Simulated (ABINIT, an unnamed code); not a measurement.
# Li3OBr (Pm-3m): G0W0 with ABINIT, start to end, part 2 of 3

How does a plane-wave GW calculation on Li3OBr (Pm-3m) run from the first input to the gap?

ABINIT 10.8.3.22 (patched build); LDA and many-body steps on it, plane waves. Known limits of the many-body steps: not at the basis limit; no spin-orbit coupling; coarse k mesh.

So far. Step 2 (Ground state): The gap is direct, at (0.500, 0.500, 0.000).

**3. Bands along the symmetry lines**

Level of this step: DFT, LDA, plane waves, norm-conserving pseudopotentials (ABINIT).

Levels along a band path, at the cheap level, show where the edges lie and whether the meshes to come will hold them.

File run.abi:

```
acell 3*1.0 Angstrom
rprim 
  3.948643000000 0.000000000000 0.000000000000
  0.000000000000 3.948643000000 0.000000000000
  0.000000000000 0.000000000000 3.948643000000
ntypat 3
znucl 3 35 8
natom 5
typat 1 1 1 2 3
xred 
  0.500000000000 0.000000000000 0.000000000000
  0.000000000000 0.000000000000 0.500000000000
  0.000000000000 0.500000000000 0.000000000000
  0.500000000000 0.500000000000 0.500000000000
  0.000000000000 0.000000000000 0.000000000000
pp_dirpath "pseudos"
pseudos "Li.upf, Br.upf, O.upf"
ecut 36
iscf -2
irdden 1
kptopt 0
nkpt 50
kpt 
  0.00000000 0.00000000 0.00000000
  0.00000000 0.06250000 0.00000000
  0.00000000 0.12500000 0.00000000
  0.00000000 0.18750000 0.00000000
  0.00000000 0.25000000 0.00000000
  0.00000000 0.31250000 0.00000000
  0.00000000 0.37500000 0.00000000
  0.00000000 0.43750000 0.00000000
  0.00000000 0.50000000 0.00000000
  0.06250000 0.50000000 0.00000000
  0.12500000 0.50000000 0.00000000
  0.18750000 0.50000000 0.00000000
  0.25000000 0.50000000 0.00000000
  0.31250000 0.50000000 0.00000000
  0.37500000 0.50000000 0.00000000
  0.43750000 0.50000000 0.00000000
  0.50000000 0.50000000 0.00000000
  0.43750000 0.43750000 0.00000000
  0.37500000 0.37500000 0.00000000
  0.31250000 0.31250000 0.00000000
  0.25000000 0.25000000 0.00000000
  0.18750000 0.18750000 0.00000000
  0.12500000 0.12500000 0.00000000
  0.06250000 0.06250000 0.00000000
  0.00000000 0.00000000 0.00000000
  0.06250000 0.06250000 0.06250000
  0.12500000 0.12500000 0.12500000
  0.18750000 0.18750000 0.18750000
  0.25000000 0.25000000 0.25000000
  0.31250000 0.31250000 0.31250000
  0.37500000 0.37500000 0.37500000
  0.43750000 0.43750000 0.43750000
  0.50000000 0.50000000 0.50000000
  0.43750000 0.50000000 0.43750000
  0.37500000 0.50000000 0.37500000
  0.31250000 0.50000000 0.31250000
  0.25000000 0.50000000 0.25000000
  0.18750000 0.50000000 0.18750000
  0.12500000 0.50000000 0.12500000
  0.06250000 0.50000000 0.06250000
  0.00000000 0.50000000 0.00000000
  0.50000000 0.50000000 0.50000000
  0.50000000 0.50000000 0.43750000
  0.50000000 0.50000000 0.37500000
  0.50000000 0.50000000 0.31250000
  0.50000000 0.50000000 0.25000000
  0.50000000 0.50000000 0.18750000
  0.50000000 0.50000000 0.12500000
  0.50000000 0.50000000 0.06250000
  0.50000000 0.50000000 0.00000000
istwfk *1
nband 18
nbdbuf 2
tolwfr 1e-08
nstep 40
prtwf 0
prtvol 0
indata_prefix "in"
outdata_prefix "out"
tmpdata_prefix "tmp"
```

The run is started by

```
$ abinit run.abi > log
```

Numbers of over 12 decimals in the logs are rounded to 6 here.

Output:

```text
.Version 10.8.3.22 of ABINIT. v10.8.2 released Aug 2026.

 Symmetries : space group Pm -3 m (#221); Bravais cP (primitive cubic)
[... echo of the input left out ...]
== DATASET  1 ==================================================================
-   mpi_nproc: 1, omp_nthreads: -1 (-1 if OMP is not activated)

--- !DatasetInfo
iteration_state: {dtset: 1, }
dimensions: {natom: 5, nkpt: 50, mband: 18, nsppol: 1, nspinor: 1, nspden: 1, mpw: 4337, }
cutoff_energies: {ecut:  36.0, pawecutdg:  -1.0, }
electrons: {nelect:   2.20000000E+01, charge:   0.00000000E+00, occopt:   1.00000000E+00, tsmear:   1.00000000E-02, }

 Real(R)+Recip(G) space primitive vectors, cartesian coordinates (Bohr,Bohr^-1):
 R(1)=  7.4618538  0.0000000  0.0000000  G(1)=  0.1340150  0.0000000  0.0000000
 R(2)=  0.0000000  7.4618538  0.0000000  G(2)=  0.0000000  0.1340150  0.0000000
 R(3)=  0.0000000  0.0000000  7.4618538  G(3)=  0.0000000  0.0000000  0.1340150
 Unit cell volume ucvol=  4.1547052E+02 bohr^3
 Angles (23,13,12)=  9.00000000E+01  9.00000000E+01  9.00000000E+01 degrees

 getcut: wavevector=  0.0000  0.0000  0.0000  ngfft=  45  45  45
         ecut(hartree)=     36.000   => boxcut(ratio)=   2.18318

--- Pseudopotential description ------------------------------------------------
- Li Generated using ONCVPSP code by D. R. Hamann
-  3.00000   3.00000  180309                  znucl, zion, pspdat
12 -1012 1 -1 1944                            pspcod,pspxc,lmax,lloc,mmax
     nproj     2     2     0
  pspatm : epsatm=    2.61415252
         --- l  ekb(1:nproj) -->
             0   -4.854561   -1.448487
             1   -2.179236   -0.444438
 pspatm: atomic psp has been read  and splines computed

- Br Generated using ONCVPSP code by D. R. Hamann
- 35.00000   7.00000  180309                  znucl, zion, pspdat
12 -1012 2 -1 1084                            pspcod,pspxc,lmax,lloc,mmax
     nproj     2     2     2
  pspatm : epsatm=   10.24179696
         --- l  ekb(1:nproj) -->
             0    8.567727    0.916355
[...]
pspatm: atomic psp has been read  and splines computed

- O Generated using ONCVPSP code by D. R. Hamann
-  8.00000   6.00000  201201                  znucl, zion, pspdat
12 -1012 2 -1 926                             pspcod,pspxc,lmax,lloc,mmax
     nproj     2     2     1
  pspatm : epsatm=    6.27558587
         --- l  ekb(1:nproj) -->
[...]
2   -1.033686
 pspatm: atomic psp has been read  and splines computed

--------------------------------------------------------------------------------

================================================================================
 prteigrs : about to open file out_EIG
 Non-SCF case, kpt    1 (  0.00000  0.00000  0.00000), residuals and eigenvalues=
  6.46E-09  1.46E-09  5.29E-09  2.39E-09  9.08E-09  1.72E-09  2.63E-09  8.86E-09
[...]
Non-SCF case, kpt   49 (  0.50000  0.50000  0.06250), residuals and eigenvalues=
[...]
Non-SCF case, kpt   50 (  0.50000  0.50000  0.00000), residuals and eigenvalues=
[...]
-8.1644E-02  3.0757E-03  3.0166E-02  6.9058E-02  6.9058E-02  2.2534E-01
  2.8778E-01  3.3088E-01  3.3088E-01  4.6314E-01  4.6314E-01  5.7642E-01

--- !ResultsGS
iteration_state: {dtset: 1, }
comment   : Summary of ground state results
lattice_vectors:
- [  7.4618538,   0.0000000,   0.0000000, ]
- [  0.0000000,   7.4618538,   0.0000000, ]
- [  0.0000000,   0.0000000,   7.4618538, ]
lattice_lengths: [   7.46185,    7.46185,    7.46185, ]
lattice_angles: [ 90.000,  90.000,  90.000, ] # degrees, (23, 13, 12)
lattice_volume:   4.1547052E+02
convergence: {deltae:  0.000E+00, res2:  0.000E+00, residm:  9.992E-09, diffor:  0.000E+00, }
etotal    :  -5.38859351E+01
entropy   :   0.00000000E+00
fermie    :   6.90579911E-02
cartesian_stress_tensor: null
pressure_GPa: null
xred      :
- [  5.0000E-01,   0.0000E+00,   0.0000E+00, Li]
- [  0.0000E+00,   0.0000E+00,   5.0000E-01, Li]
- [  0.0000E+00,   5.0000E-01,   0.0000E+00, Li]
- [  5.0000E-01,   5.0000E-01,   5.0000E-01, Br]
- [  0.0000E+00,   0.0000E+00,   0.0000E+00,  O]
cartesian_forces: null
force_length_stats: {min: null, max: null, mean: null, }

 Integrated electronic density in atomic spheres:
 ------------------------------------------------
 Atom  Sphere_radius  Integrated_density
[...]
================================================================================

 ----iterations are completed or convergence reached----

 Mean square residual over all n,k,spin=   43.459E-10; max=  99.923E-10
 reduced coordinates (array xred) for    5 atoms
[...]
0.500000000000      0.500000000000      0.500000000000
       0.000000000000      0.000000000000      0.000000000000

 cartesian coordinates (angstrom) at end:
    1      1.974322     0.000000     0.000000
    2      0.000000     0.000000     1.974322
    3      0.000000     1.974322     0.000000
    4      1.974322     1.974322     1.974322
    5      0.000000     0.000000     0.000000
 length scales=  1.889726125908  1.889726125908  1.889726125908 bohr
              =  1.000000000000  1.000000000000  1.000000000000 angstroms
 prteigrs : about to open file out_EIG
 Eigenvalues (hartree) for nkpt=  50  k points:
 kpt#   1, nband= 18, wtk=  1.00000, kpt=  0.0000  0.0000  0.0000 (reduced coord)
[...]
kpt#   2, nband= 18, wtk=  1.00000, kpt=  0.0000  0.0625  0.0000 (reduced coord)
[...]
kpt#   3, nband= 18, wtk=  1.00000, kpt=  0.0000  0.1250  0.0000 (reduced coord)
[...]
kpt#  49, nband= 18, wtk=  1.00000, kpt=  0.5000  0.5000  0.0625 (reduced coord)
[...]
0.46190    0.58066
 kpt#  50, nband= 18, wtk=  1.00000, kpt=  0.5000  0.5000  0.0000 (reduced coord)
  -1.49721   -1.49719   -1.49719   -0.46992   -0.46137   -0.08164   -0.08164    0.00308
   0.03017    0.06906    0.06906    0.22534    0.28778    0.33088    0.33088    0.46314
   0.46314    0.57642

== END DATASET(S) ==============================================================
================================================================================

 -outvars: echo values of variables after computation  --------
            nband          18
             nkpt          50
          spgroup         221
 [... the other variables as echoed above ...]

 Calculation completed.
```

Numbers from this step:

| Item | Value |
| --- | --- |
| gap | 4.253 eV |
| k of the valence top | 0.5, 0.5, 0 |
| k of the conduction bottom | 0.5, 0.5, 0 |
| least direct gap | 4.253 eV |

The gap is 4.253 eV, as in the run before at this level.

Electronic bands along the path, in eV, zero at the top of the highest filled band:

| point | band 8 | band 9 | band 10 | band 11 | band 12 | band 13 | band 14 | band 15 |
| --- | --- | --- | --- | --- | --- | --- | --- | --- |
| Γ | -2.96 | -0.41 | -0.41 | -0.41 | 4.46 | 6.13 | 6.13 | 11.42 |
| halfway | -2.64 | -0.89 | -0.72 | -0.72 | 5.30 | 5.86 | 7.88 | 9.00 |
| X | -2.10 | -1.27 | -1.27 | -1.13 | 5.62 | 6.04 | 8.17 | 8.17 |
| halfway | -1.95 | -1.17 | -0.63 | -0.39 | 4.99 | 6.83 | 7.63 | 7.76 |
| M | -1.80 | -1.06 | 0.00 | 0.00 | 4.25 | 5.95 | 7.12 | 7.12 |
| halfway | -2.37 | -1.15 | -0.87 | -0.24 | 5.13 | 7.35 | 7.82 | 8.16 |
| Γ | -2.96 | -0.41 | -0.41 | -0.41 | 4.46 | 6.13 | 6.13 | 11.42 |
| halfway | -3.03 | -0.75 | -0.62 | -0.62 | 6.45 | 7.23 | 7.35 | 7.35 |
| R | -3.69 | -0.92 | -0.92 | -0.92 | 8.03 | 8.03 | 8.03 | 9.23 |
| halfway | -3.01 | -1.10 | -0.50 | -0.26 | 6.19 | 6.40 | 7.43 | 8.07 |
| X | -2.10 | -1.27 | -1.27 | -1.13 | 5.62 | 6.04 | 8.17 | 8.17 |
| jump to R | -3.69 | -0.92 | -0.92 | -0.92 | 8.03 | 8.03 | 8.03 | 9.23 |
| halfway | -2.89 | -0.99 | -0.45 | -0.45 | 6.52 | 6.68 | 7.43 | 7.43 |
| M | -1.80 | -1.06 | 0.00 | 0.00 | 4.25 | 5.95 | 7.12 | 7.12 |

**4. Empty states on the mesh, 2×2×2 mesh, 121 bands**

The sums over transitions need many empty states on a uniform mesh; this step solves for them.

File run.abi:

```
acell 3*1.0 Angstrom
rprim 
  3.948643000000 0.000000000000 0.000000000000
  0.000000000000 3.948643000000 0.000000000000
  0.000000000000 0.000000000000 3.948643000000
ntypat 3
znucl 3 35 8
natom 5
typat 1 1 1 2 3
xred 
  0.500000000000 0.000000000000 0.000000000000
  0.000000000000 0.000000000000 0.500000000000
  0.000000000000 0.500000000000 0.000000000000
  0.500000000000 0.500000000000 0.500000000000
  0.000000000000 0.000000000000 0.000000000000
pp_dirpath "pseudos"
pseudos "Li.upf, Br.upf, O.upf"
ecut 36
ngkpt 2 2 2
nshiftk 1
shiftk 0 0 0
kptopt 1
chksymbreak 0
iscf -2
irdden 1
istwfk *1
nband 121
nbdbuf 10
tolwfr 1e-09
nstep 60
prtvol 0
indata_prefix "in"
outdata_prefix "out"
tmpdata_prefix "tmp"
```

The run is started by

```
$ abinit run.abi > log
```

Output:

```text
.Version 10.8.3.22 of ABINIT. v10.8.2 released Aug 2026.

 Symmetries : space group Pm -3 m (#221); Bravais cP (primitive cubic)
[... echo of the input left out ...]
== DATASET  1 ==================================================================
-   mpi_nproc: 1, omp_nthreads: -1 (-1 if OMP is not activated)

--- !DatasetInfo
iteration_state: {dtset: 1, }
dimensions: {natom: 5, nkpt: 4, mband: 121, nsppol: 1, nspinor: 1, nspden: 1, mpw: 4337, }
cutoff_energies: {ecut:  36.0, pawecutdg:  -1.0, }
electrons: {nelect:   2.20000000E+01, charge:   0.00000000E+00, occopt:   1.00000000E+00, tsmear:   1.00000000E-02, }

 Real(R)+Recip(G) space primitive vectors, cartesian coordinates (Bohr,Bohr^-1):
 R(1)=  7.4618538  0.0000000  0.0000000  G(1)=  0.1340150  0.0000000  0.0000000
 R(2)=  0.0000000  7.4618538  0.0000000  G(2)=  0.0000000  0.1340150  0.0000000
 R(3)=  0.0000000  0.0000000  7.4618538  G(3)=  0.0000000  0.0000000  0.1340150
 Unit cell volume ucvol=  4.1547052E+02 bohr^3
 Angles (23,13,12)=  9.00000000E+01  9.00000000E+01  9.00000000E+01 degrees

 getcut: wavevector=  0.0000  0.0000  0.0000  ngfft=  45  45  45
         ecut(hartree)=     36.000   => boxcut(ratio)=   2.18318

--- Pseudopotential description ------------------------------------------------
- Li Generated using ONCVPSP code by D. R. Hamann
-  3.00000   3.00000  180309                  znucl, zion, pspdat
12 -1012 1 -1 1944                            pspcod,pspxc,lmax,lloc,mmax
     nproj     2     2     0
  pspatm : epsatm=    2.61415252
         --- l  ekb(1:nproj) -->
             0   -4.854561   -1.448487
             1   -2.179236   -0.444438
 pspatm: atomic psp has been read  and splines computed

- Br Generated using ONCVPSP code by D. R. Hamann
- 35.00000   7.00000  180309                  znucl, zion, pspdat
12 -1012 2 -1 1084                            pspcod,pspxc,lmax,lloc,mmax
     nproj     2     2     2
  pspatm : epsatm=   10.24179696
         --- l  ekb(1:nproj) -->
             0    8.567727    0.916355
[...]
pspatm: atomic psp has been read  and splines computed

- O Generated using ONCVPSP code by D. R. Hamann
-  8.00000   6.00000  201201                  znucl, zion, pspdat
12 -1012 2 -1 926                             pspcod,pspxc,lmax,lloc,mmax
     nproj     2     2     1
  pspatm : epsatm=    6.27558587
         --- l  ekb(1:nproj) -->
[...]
2   -1.033686
 pspatm: atomic psp has been read  and splines computed

--------------------------------------------------------------------------------

================================================================================
 prteigrs : about to open file out_EIG
 Non-SCF case, kpt    1 (  0.00000  0.00000  0.00000), residuals and eigenvalues=
  4.88E-10  3.68E-10  8.52E-10  1.41E-10  2.09E-10  1.62E-10  3.78E-10  3.82E-10
  4.51E-11  4.14E-11  6.29E-10  3.56E-10  1.63E-10  1.61E-10  2.19E-10  5.60E-10
  8.33E-10  8.26E-11  1.76E-10  3.03E-10  6.19E-11  8.81E-11  1.76E-10  3.20E-10
[...]
2.73E-04
 -1.4989E+00 -1.4964E+00 -1.4964E+00 -4.8496E-01 -4.4944E-01 -3.9808E-02
 -3.9808E-02 -3.9808E-02  5.3807E-02  5.3807E-02  5.3807E-02  2.3300E-01
  2.9443E-01  2.9443E-01  4.8856E-01  4.8856E-01  4.8856E-01  4.9867E-01
[...]
2.7820E+00  2.7820E+00  2.8522E+00  2.8722E+00  2.8722E+00  2.8722E+00
  2.9181E+00  2.9366E+00  2.9366E+00  2.9366E+00  2.9738E+00  2.9740E+00
  3.0022E+00
 prteigrs : prtvol=0 or 1, do not print more k-points.

--- !ResultsGS
iteration_state: {dtset: 1, }
comment   : Summary of ground state results
lattice_vectors:
- [  7.4618538,   0.0000000,   0.0000000, ]
- [  0.0000000,   7.4618538,   0.0000000, ]
- [  0.0000000,   0.0000000,   7.4618538, ]
lattice_lengths: [   7.46185,    7.46185,    7.46185, ]
lattice_angles: [ 90.000,  90.000,  90.000, ] # degrees, (23, 13, 12)
lattice_volume:   4.1547052E+02
convergence: {deltae:  0.000E+00, res2:  0.000E+00, residm:  9.968E-10, diffor:  0.000E+00, }
etotal    :  -5.38859351E+01
entropy   :   0.00000000E+00
fermie    :   6.90579911E-02
cartesian_stress_tensor: null
pressure_GPa: null
xred      :
- [  5.0000E-01,   0.0000E+00,   0.0000E+00, Li]
- [  0.0000E+00,   0.0000E+00,   5.0000E-01, Li]
- [  0.0000E+00,   5.0000E-01,   0.0000E+00, Li]
- [  5.0000E-01,   5.0000E-01,   5.0000E-01, Br]
- [  0.0000E+00,   0.0000E+00,   0.0000E+00,  O]
cartesian_forces: null
force_length_stats: {min: null, max: null, mean: null, }

 Integrated electronic density in atomic spheres:
 ------------------------------------------------
 Atom  Sphere_radius  Integrated_density
[...]
================================================================================

 ----iterations are completed or convergence reached----

 Mean square residual over all n,k,spin=   38.627E-11; max=  99.677E-11
 reduced coordinates (array xred) for    5 atoms
[...]
0.500000000000      0.500000000000      0.500000000000
       0.000000000000      0.000000000000      0.000000000000

 cartesian coordinates (angstrom) at end:
    1      1.974322     0.000000     0.000000
    2      0.000000     0.000000     1.974322
    3      0.000000     1.974322     0.000000
    4      1.974322     1.974322     1.974322
    5      0.000000     0.000000     0.000000
 length scales=  1.889726125908  1.889726125908  1.889726125908 bohr
              =  1.000000000000  1.000000000000  1.000000000000 angstroms
 prteigrs : about to open file out_EIG
 Eigenvalues (hartree) for nkpt=   4  k points:
 kpt#   1, nband=121, wtk=  0.12500, kpt=  0.0000  0.0000  0.0000 (reduced coord)
[...]
2.75119    2.75897    2.75897    2.75897    2.78200    2.78200    2.85223    2.87217
   2.87217    2.87217    2.91805    2.93663    2.93663    2.93664    2.97380    2.97402
   3.00223
 prteigrs : prtvol=0 or 1, do not print more k-points.

== END DATASET(S) ==============================================================
================================================================================

 -outvars: echo values of variables after computation  --------
            nband         121
             nkpt           4
          spgroup         221
 [... the other variables as echoed above ...]

 Calculation completed.
```

Numbers from this step:

```
gap                                                           : 4.253 eV
k of the valence top                                          : 0.5, 0.5, 0
k of the conduction bottom                                    : 0.5, 0.5, 0
least direct gap                                              : 4.253 eV
k points computed                                             : 4
lowest point of the top converged band, above the valence top : 72.5167 eV
```

On this mesh the gap is 4.253 eV.

**5. Screening, 2×2×2 mesh, 111 bands, screening to 176.9 eV**

The RPA dielectric matrix is built and inverted for each q.

This step: RPA screening on LDA, plane waves, norm-conserving pseudopotentials.

Changes to run.abi since step 4:

```diff
@@ -23,10 +23,11 @@
 chksymbreak 0
-iscf -2
-irdden 1
 istwfk *1
-nband 121
-nbdbuf 10
-tolwfr 1e-09
-nstep 60
-prtvol 0
+occopt 1
+irdwfk 1
+optdriver 3
+nband 111
+ecuteps 6.5
+inclvkb 2
+awtr 1
+symchi 1
 indata_prefix "in"
```

The run is started by

```
$ abinit run.abi > log
```

Output:

```text
.Version 10.8.3.22 of ABINIT. v10.8.2 released Aug 2026.

 Symmetries : space group Pm -3 m (#221); Bravais cP (primitive cubic)
[... echo of the input left out ...]
== DATASET  1 ==================================================================
-   mpi_nproc: 1, omp_nthreads: -1 (-1 if OMP is not activated)

--- !DatasetInfo
iteration_state: {dtset: 1, }
dimensions: {natom: 5, nkpt: 4, mband: 111, nsppol: 1, nspinor: 1, nspden: 1, mpw: 4337, }
cutoff_energies: {ecut:  36.0, pawecutdg:  -1.0, }
electrons: {nelect:   2.20000000E+01, charge:   0.00000000E+00, occopt:   1.00000000E+00, tsmear:   1.00000000E-02, }

 SCREENING: Calculation of the susceptibility and dielectric matrices

 Based on a program developped by R.W. Godby, V. Olevano, G. Onida, and L. Reining.
 Incorporated in ABINIT by V. Olevano, G.-M. Rignanese, and M. Torrent.
.Using double precision arithmetic ; gwpc =  8

[... cell and pseudopotentials left out ...]
--------------------------------------------------------------------------------

 ==== K-mesh for the wavefunctions ====
 Number of points in the irreducible wedge :     4
[... list of points left out ...]
 Together with 48 symmetry operations and time-reversal symmetry
 yields     8 points in the full Brillouin Zone.

 ==== Q-mesh for the screening function ====
 Number of points in the irreducible wedge :     4
[... list of points left out ...]
 Together with 48 symmetry operations and time-reversal symmetry
 yields     8 points in the full Brillouin Zone.

 setmesh: FFT mesh size selected  =    30x   30x   30
          total number of points  =        27000

 vcoul_init : cutoff-mode = AUXILIARY_FUNCTION
 q-points for optical limit:   1
     1)      0.000010    0.000020    0.000030

- screening: taking advantage of time-reversal symmetry
- Maximum band index for partially occupied states nbvw = 11
- Remaining bands to be divided among processors   nbcw = 100
- Number of bands treated by each node ~100

 Number of electrons calculated from density =   22.0000; Expected =   22.0000
 average of density, n =  0.052952
 r_s =    1.6520
 omega_plasma =   22.1971 [eV]

 calculating chi0 at frequencies [eV] :
  1    0.000000E+00    0.000000E+00
  2    0.000000E+00    2.219713E+01

--------------------------------------------------------------------------------
  q-point number  1        q = ( 0.000000, 0.000000, 0.000000) [r.l.u.]
--------------------------------------------------------------------------------
[... chi0 elements left out ...]
 For q-point:  0.000010 0.000020 0.000030
  dielectric constant =   4.4552
  dielectric constant without local fields =   5.0213

  Average fulfillment of the sum rule on Im[epsilon] for q-point    1 :     72.37  [%]
[... wings left out ...]
  q-point number  2        q = ( 0.500000, 0.000000, 0.000000) [r.l.u.]
--------------------------------------------------------------------------------
[... chi0 elements left out ...]
  Average fulfillment of the sum rule on Im[epsilon] for q-point    2 :     78.52  [%]

 [... 2 further q-points ...]
```

Numbers from this step:

* ε∞ with local fields, on this mesh, along the program's q direction: 4.455
* the same without local fields: 5.021
* plasma frequency: 22.20 eV
* plane waves in the screening matrix: 341

Local fields lower ε∞ by 11 %. On a Γ-centred mesh this coarse the value itself is usually too large, while a short band sum pulls it down.

(Continued in part 3 of 3.)

[Paths, hosts, dates, memory and timing lines, banners, echoed tables and standing remarks are left out of the program output.]

[Logs are printed without paths, hosts, clocks, repeated set-up lines and the standing remarks that a program may print on its own settings, such as how far it seeks lower states.]

[Runs of the session that timed out or met a known fault of the program may be left out.]

[Hosts, paths, dates, database ids (printed as entryN), source tags and the programs' standing remarks are cut or masked in the printed files.]

[G0W0 gaps are taken among the corrected bands and points alone; a level outside them can change the order at an edge.]

[Where the unnamed code stands beside ABINIT at settings called matched, ABINIT's density can come from a denser mesh and the files from another edition; pairs whose starting gaps differed by over 0.03 eV were left out, so agreement reads better than it is.]
